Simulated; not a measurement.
# Calculated records

```json
{"subject": "H (Cmcm, 4 atoms in the cell): relaxing the cell for a phonon run", "lattice_ang": [[2.3693, -3.8522, -0.0], [2.3693, 3.8522, -0.0], [-0.0, 0.0, 9.6387]], "atoms": [["H", 0.538, 0.462, 0.9764], ["H", 0.462, 0.538, 0.0236], ["H", 0.462, 0.538, 0.4764], ["H", 0.538, 0.462, 0.5236]], "method": "DFT r2SCAN, scalar-relativistic, plane waves, PAW", "program": "unnamed code", "settings_of_one_run": "cutoff 500 eV, 8×8×4 k-mesh, fixed occupations", "cost": "4 runs, 2 min in all on 4 threads of Arm Neoverse V2, shared host (the runs of this entry)", "notes": "Molecules or layers are held here by dispersion, which a functional without a dispersion term lacks, so the volume and the soft modes are poorly fixed (LDA binds such crystals far too tightly, GGAs too loosely).", "results": {"space_group_after_relaxation_within_0p01_a": "Cmcm", "lattice_constant_a": "4.739 Å", "lattice_constant_b": "7.704 Å", "lattice_constant_c": "9.639 Å", "volume_per_atom": "44.0 Å³", "gap_on_the_k_mesh": "11.2 eV"}}
```

[Logs are printed without paths, hosts, clocks, repeated set-up lines and the standing remarks that a program may print on its own settings, such as how far it seeks lower states.]

[Hosts, paths, dates, database ids (printed as entryN), source tags and the programs' standing remarks are cut or masked in the printed files.]
